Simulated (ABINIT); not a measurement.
# Quasiparticle gap of Diamond (Fd-3m, 2 atoms a cell) in ABINIT

How does a plane-wave GW calculation on Diamond (Fd-3m, 2 atoms a cell) run from the first input to the gap?

Calculated with ABINIT 10.8.3; PBE and many-body steps on it, plane waves.

**The experiments to reproduce.**

- Gap 5.47 eV: experimental band gap used as input; bulk crystal (quoted in “Enhanced Electron Emission Performance and Air‐Surface Stability in ScO‐Terminated Diamond for Thermionic Energy Converters”, 2024, pmc:11600692).

- Gap 5.5 eV: band gap, experimental literature value; bulk crystal (quoted in “Fermi level pinning by defects can explain the large reported carbon 1s binding energy variations in diamond”, 2019, arxiv:1902.02958).

Report form: the programs' logs are mostly left out.

## Step 1: The starting structure

It takes space group Fd-3m (No. 227, cubic). The conventional cell has a = 3.567 Å, b = 3.567 Å, c = 3.567 Å, α = 90.00°, β = 90.00°, γ = 90.00°. Nearest to C lie 4 C at 1.54 Å.

The cell and positions come from the Crystallography Open Database and are kept as given unless a step says otherwise.

## Step 2: Ground state

This step: ABINIT 10.8.3; DFT, PBE, plane waves, norm-conserving pseudopotentials.

The ground-state density comes first.

Contents of run.abi:

```
acell 3*1.0 Angstrom
rprim 
  -0.000000000000 1.783370000000 1.783370000000
  1.783370000000 0.000000000000 1.783370000000
  1.783370000000 1.783370000000 0.000000000000
ntypat 1
znucl 6
natom 2
typat 1 1
xred 
  -0.000000000000 0.000000000000 -0.000000000000
  0.250000000000 0.250000000000 0.250000000000
pp_dirpath "pseudos"
pseudos "C.upf"
ecut 37
ngkpt 10 10 10
nshiftk 1
shiftk 0 0 0
kptopt 1
chksymbreak 0
nband 9
occopt 1
tolvrs 1e-10
nstep 60
prtwf 0
optforces 0
optstress 0
indata_prefix "in"
outdata_prefix "out"
tmpdata_prefix "tmp"
```

Launch:

```console
$ OMP_NUM_THREADS=1 mpirun -n 8 abinit run.abi > log
```

It took 3.1 s on 8 MPI ranks of AMD EPYC 7R43, shared host; peak memory 0.49 GiB; 22 s of CPU time.

This step gave:

| Quantity | Value |
| --- | --- |
| total energy | -327.5546 eV |
| gap | 4.229 eV |
| k of the valence top | 0, 0, 0 |
| k of the conduction bottom | 0.4, 0.4, 0 |
| least direct gap | 5.626 eV |

The gap is indirect, with the least direct gap 1.40 eV higher.

## Step 3: Bands along the symmetry lines

The cheap functional maps the bands first; the places of the edges decide which points the dearer methods must see.

Contents of run.abi:

```
acell 3*1.0 Angstrom
rprim 
  -0.000000000000 1.783370000000 1.783370000000
  1.783370000000 0.000000000000 1.783370000000
  1.783370000000 1.783370000000 0.000000000000
ntypat 1
znucl 6
natom 2
typat 1 1
xred 
  -0.000000000000 0.000000000000 -0.000000000000
  0.250000000000 0.250000000000 0.250000000000
pp_dirpath "pseudos"
pseudos "C.upf"
ecut 37
iscf -2
irdden 1
kptopt 0
nkpt 50
kpt 
  0.00000000 0.00000000 0.00000000
  0.06250000 0.00000000 0.06250000
  0.12500000 0.00000000 0.12500000
  0.18750000 0.00000000 0.18750000
  0.25000000 0.00000000 0.25000000
  0.31250000 0.00000000 0.31250000
  0.37500000 0.00000000 0.37500000
  0.43750000 0.00000000 0.43750000
  0.50000000 0.00000000 0.50000000
  0.51562500 0.03125000 0.51562500
  0.53125000 0.06250000 0.53125000
  0.54687500 0.09375000 0.54687500
  0.56250000 0.12500000 0.56250000
  0.57812500 0.15625000 0.57812500
  0.59375000 0.18750000 0.59375000
  0.60937500 0.21875000 0.60937500
  0.62500000 0.25000000 0.62500000
  0.37500000 0.37500000 0.75000000
  0.32812500 0.32812500 0.65625000
  0.28125000 0.28125000 0.56250000
  0.23437500 0.23437500 0.46875000
  0.18750000 0.18750000 0.37500000
  0.14062500 0.14062500 0.28125000
  0.09375000 0.09375000 0.18750000
  0.04687500 0.04687500 0.09375000
  0.00000000 0.00000000 0.00000000
  0.06250000 0.06250000 0.06250000
  0.12500000 0.12500000 0.12500000
  0.18750000 0.18750000 0.18750000
  0.25000000 0.25000000 0.25000000
  0.31250000 0.31250000 0.31250000
  0.37500000 0.37500000 0.37500000
  0.43750000 0.43750000 0.43750000
  0.50000000 0.50000000 0.50000000
  0.50000000 0.46875000 0.53125000
  0.50000000 0.43750000 0.56250000
  0.50000000 0.40625000 0.59375000
  0.50000000 0.37500000 0.62500000
  0.50000000 0.34375000 0.65625000
  0.50000000 0.31250000 0.68750000
  0.50000000 0.28125000 0.71875000
  0.50000000 0.25000000 0.75000000
  0.50000000 0.21875000 0.71875000
  0.50000000 0.18750000 0.68750000
  0.50000000 0.15625000 0.65625000
  0.50000000 0.12500000 0.62500000
  0.50000000 0.09375000 0.59375000
  0.50000000 0.06250000 0.56250000
  0.50000000 0.03125000 0.53125000
  0.50000000 0.00000000 0.50000000
istwfk *1
nband 11
nbdbuf 2
tolwfr 1e-08
nstep 40
prtwf 0
prtvol 0
indata_prefix "in"
outdata_prefix "out"
tmpdata_prefix "tmp"
```

Run time: 2.6 s. Hardware: 8 MPI ranks; peak memory 0.07 GiB.

Numbers from this step:

```yaml
gap: 4.190 eV
k_of_the_valence_top: 0, 0, 0
k_of_the_conduction_bottom: 0.375, 0, 0.375
least_direct_gap: 5.626 eV
```

The gap is 4.190 eV, −0.039 eV from the run before at this level.

Electronic bands along the path, in eV, zero at the top of the highest filled band; v1 is the highest filled band, c1 the lowest empty one:

| point | v4 | v3 | v2 | v1 | c1 | c2 | c3 | c4 |
| --- | --- | --- | --- | --- | --- | --- | --- | --- |
| Γ | -21.49 | 0.00 | 0.00 | 0.00 | 5.63 | 5.63 | 5.63 | 13.33 |
| halfway | -19.21 | -4.52 | -4.13 | -4.13 | 4.49 | 10.31 | 11.62 | 11.62 |
| X | -12.78 | -12.78 | -6.32 | -6.32 | 4.83 | 4.83 | 16.82 | 16.82 |
| halfway | -12.69 | -12.52 | -7.58 | -6.07 | 5.06 | 6.73 | 16.13 | 16.47 |
| U | -12.99 | -11.74 | -9.33 | -5.38 | 5.74 | 10.80 | 14.40 | 15.64 |
| jump to K | -12.99 | -11.74 | -9.33 | -5.38 | 5.74 | 10.80 | 14.40 | 15.64 |
| halfway | -18.93 | -6.52 | -5.57 | -1.75 | 8.19 | 8.69 | 10.10 | 13.68 |
| Γ | -21.49 | 0.00 | 0.00 | 0.00 | 5.63 | 5.63 | 5.63 | 13.33 |
| halfway | -19.77 | -6.60 | -1.75 | -1.75 | 7.83 | 7.83 | 8.19 | 14.64 |
| L | -15.71 | -13.39 | -2.81 | -2.81 | 8.52 | 8.52 | 8.90 | 15.71 |
| halfway | -14.70 | -12.38 | -6.32 | -4.70 | 8.36 | 9.50 | 13.08 | 14.89 |
| W | -11.99 | -11.99 | -8.33 | -8.33 | 10.68 | 10.68 | 12.35 | 12.35 |
| halfway | -12.44 | -12.44 | -7.33 | -7.33 | 6.94 | 6.94 | 15.58 | 15.58 |
| X | -12.78 | -12.78 | -6.32 | -6.32 | 4.83 | 4.83 | 16.82 | 16.82 |

## Step 4: Empty states on the mesh, 8×8×8 mesh, 96 bands

The sums over transitions need many empty states on a uniform mesh; this step solves for them.

Contents of run.abi:

```
acell 3*1.0 Angstrom
rprim 
  -0.000000000000 1.783370000000 1.783370000000
  1.783370000000 0.000000000000 1.783370000000
  1.783370000000 1.783370000000 0.000000000000
ntypat 1
znucl 6
natom 2
typat 1 1
xred 
  -0.000000000000 0.000000000000 -0.000000000000
  0.250000000000 0.250000000000 0.250000000000
pp_dirpath "pseudos"
pseudos "C.upf"
ecut 37
ngkpt 8 8 8
nshiftk 1
shiftk 0 0 0
kptopt 1
chksymbreak 0
irdden 1
istwfk *1
nband 96
prtvol 0
optdriver 6
gwr_task "HDIAGO"
paral_kgb 0
occopt 1
indata_prefix "in"
outdata_prefix "out"
tmpdata_prefix "tmp"
```

It took 4.5 s on 8 MPI ranks; peak memory 0.6 GiB; 33 s of CPU time.

This step gave:

| Quantity | Value |
| --- | --- |
| gap | 4.190 eV |
| k of the valence top | 0, 0, 0 |
| k of the conduction bottom | 0.375, 0.375, 0 |
| least direct gap | 5.626 eV |
| k points computed | 29 |
| lowest point of the top converged band, above the valence top | 193.1850 eV |

On this mesh the gap is 4.190 eV.

## Step 5: Screening, 8×8×8 mesh, 88 bands, screening to 261.2 eV

The RPA dielectric matrix is built and inverted for each q.

This step: RPA screening on PBE, plane waves, norm-conserving pseudopotentials.

Edit run.abi of step 4 so:

```diff
@@ -20,10 +20,11 @@
 chksymbreak 0
-irdden 1
 istwfk *1
-nband 96
-prtvol 0
-optdriver 6
-gwr_task "HDIAGO"
-paral_kgb 0
 occopt 1
+irdwfk 1
+optdriver 3
+nband 88
+ecuteps 9.6
+inclvkb 2
+awtr 1
+symchi 1
 indata_prefix "in"
```

The job ended after 30 s (8 MPI ranks; peak memory 1.3 GiB).

This step gave:

- ε∞ with local fields, on this mesh, along the program's q direction: 5.515
- the same without local fields: 5.949
- plasma frequency: 31.18 eV
- plane waves in the screening matrix: 113

Local fields lower ε∞ by 7 %.

## Step 6: Self-energy, 8×8×8 mesh, 88 bands, screening to 261.2 eV

The self-energy is evaluated for the states that the input lists, and the levels follow from it, in one-shot runs by the linearised quasiparticle equation.

This step: G0W0 on PBE, plane waves, norm-conserving pseudopotentials.

Edit run.abi of step 5 so:

```diff
@@ -23,8 +23,17 @@
 irdwfk 1
-optdriver 3
+optdriver 4
 nband 88
+gwcalctyp 0
+ecutsigx 37
+symsigma 1
+nkptgw 2
+kptgw 
+  0.0000000000 0.0000000000 0.0000000000
+  0.3750000000 0.3750000000 0.0000000000
+bdgw 
+  2 7
+  3 6
 ecuteps 9.6
-inclvkb 2
-awtr 1
-symchi 1
+irdscr 1
+ppmodel 1
 indata_prefix "in"
```

Wall time 7 s (8 MPI ranks); peak memory 1.2 GiB; 54 s of CPU time.

This step gave:

```
G0W0 gap on the points computed              : 5.487 eV
starting gap on the mesh                     : 4.190 eV
k of the valence top                         : 0, 0, 0
k of the conduction bottom                   : 0.375, 0.375, 0
Z at the valence top                         : 0.831
Z at the conduction bottom                   : 0.842
least direct G0W0 gap on the computed points : 7.407 eV
```

The gap on the mesh goes from 4.19 eV to 5.49 eV, a correction of +1.30 eV. The start differs from the 4.23 eV found before because the two sample other k points.

Limits: finite bands, cutoff and mesh. v1 is the top filled band, c1 the lowest empty one. The levels before and after the correction (eV, zero at the valence-band top of each column):

|  | conduction bottom | valence top |
| --- | --- | --- |
| Kohn-Sham | 4.19 | 0.00 |
| G0W0 | 5.49 | 0.00 |

|  | level | energy (eV) |
| --- | --- | --- |
| Kohn-Sham | Γ v3-v1 | 0.000 |
| Kohn-Sham | Γ c1-c3 | 5.626 |
| Kohn-Sham | (0.375 0.375 0) v2-v1 | -5.754 |
| Kohn-Sham | (0.375 0.375 0) c1 | 4.190 |
| Kohn-Sham | (0.375 0.375 0) c2 | 6.803 |
| G0W0 | Γ v3-v1 | 0.000 |
| G0W0 | Γ c1-c3 | 7.407 |
| G0W0 | (0.375 0.375 0) v2-v1 | -6.120 |
| G0W0 | (0.375 0.375 0) c1 | 5.487 |
| G0W0 | (0.375 0.375 0) c2 | 8.084 |

## Step 7: Where the time went

Times are wall times on 8 MPI ranks of AMD EPYC 7R43, shared host, good to a factor of about two.

| step | time | share | memory (GiB) |
| --- | --- | --- | --- |
| ground state | 3.1 s | 7 % | 0.49 |
| bands along the symmetry lines | 2.6 s | 5 % | 0.07 |
| empty states on the mesh | 4.5 s | 10 % | 0.6 |
| screening | 30 s | 63 % | 1.3 |
| self-energy | 7 s | 15 % | 1.2 |

## Step 8: Outcome

| Item | Value |
| --- | --- |
| PBE gap | 4.19 eV, indirect |
| G0W0 gap on the mesh | 5.49 eV |
| GW settings | 8×8×8 mesh, 88 bands, screening to 261.2 eV, Godby-Needs plasmon pole |
| known limits | not at the basis limit |

**Reading.** G0W0 moves the gap on the mesh from 4.19 eV to 5.49 eV (+1.30 eV), with Z of 0.83 and 0.84 at the edges. Local fields lower the RPA ε∞ on this mesh from 5.95 to 5.52. Only 2 of the mesh's irreducible points were corrected, so a valley elsewhere could overtake. The dearest step here is «screening». Against experiment, by G0W0@PBE: the gap of 5.49 eV lies +0.02 eV from the measured 5.47 eV (kind not stated, quoted 2024); the gap of 5.49 eV lies −0.01 eV from the measured 5.5 eV (kind not stated, quoted 2019). The calculation has static nuclei and no excitons; a measured gap holds zero-point and thermal motion, which mostly lowers it. Bands and cutoff are finite, so the gap is not at the basis limit. The miss can reach some tenths of an eV and take either sign; the mesh is an error of its own. In the G0W0 run levels were corrected at 2 k points alone, so a gap called «on the mesh» is the least over those, and an edge elsewhere would be missed.

[Paths, hosts, dates, memory and timing lines, banners, echoed tables and standing remarks are left out of the program output.]

[Logs are printed without paths, hosts, clocks, repeated set-up lines and the standing remarks that a program may print on its own settings, such as how far it seeks lower states.]

[Runs of the session that timed out or met a known fault of the program may be left out.]

[Hosts, paths, dates, database ids (printed as entryN), source tags and the programs' standing remarks are cut or masked in the printed files.]

[G0W0 gaps are taken among the corrected bands and points alone; a level outside them can change the order at an edge.]

[Where the unnamed code stands beside ABINIT at settings called matched, ABINIT's density can come from a denser mesh and the files from another edition; pairs whose starting gaps differed by over 0.03 eV were left out, so agreement reads better than it is.]
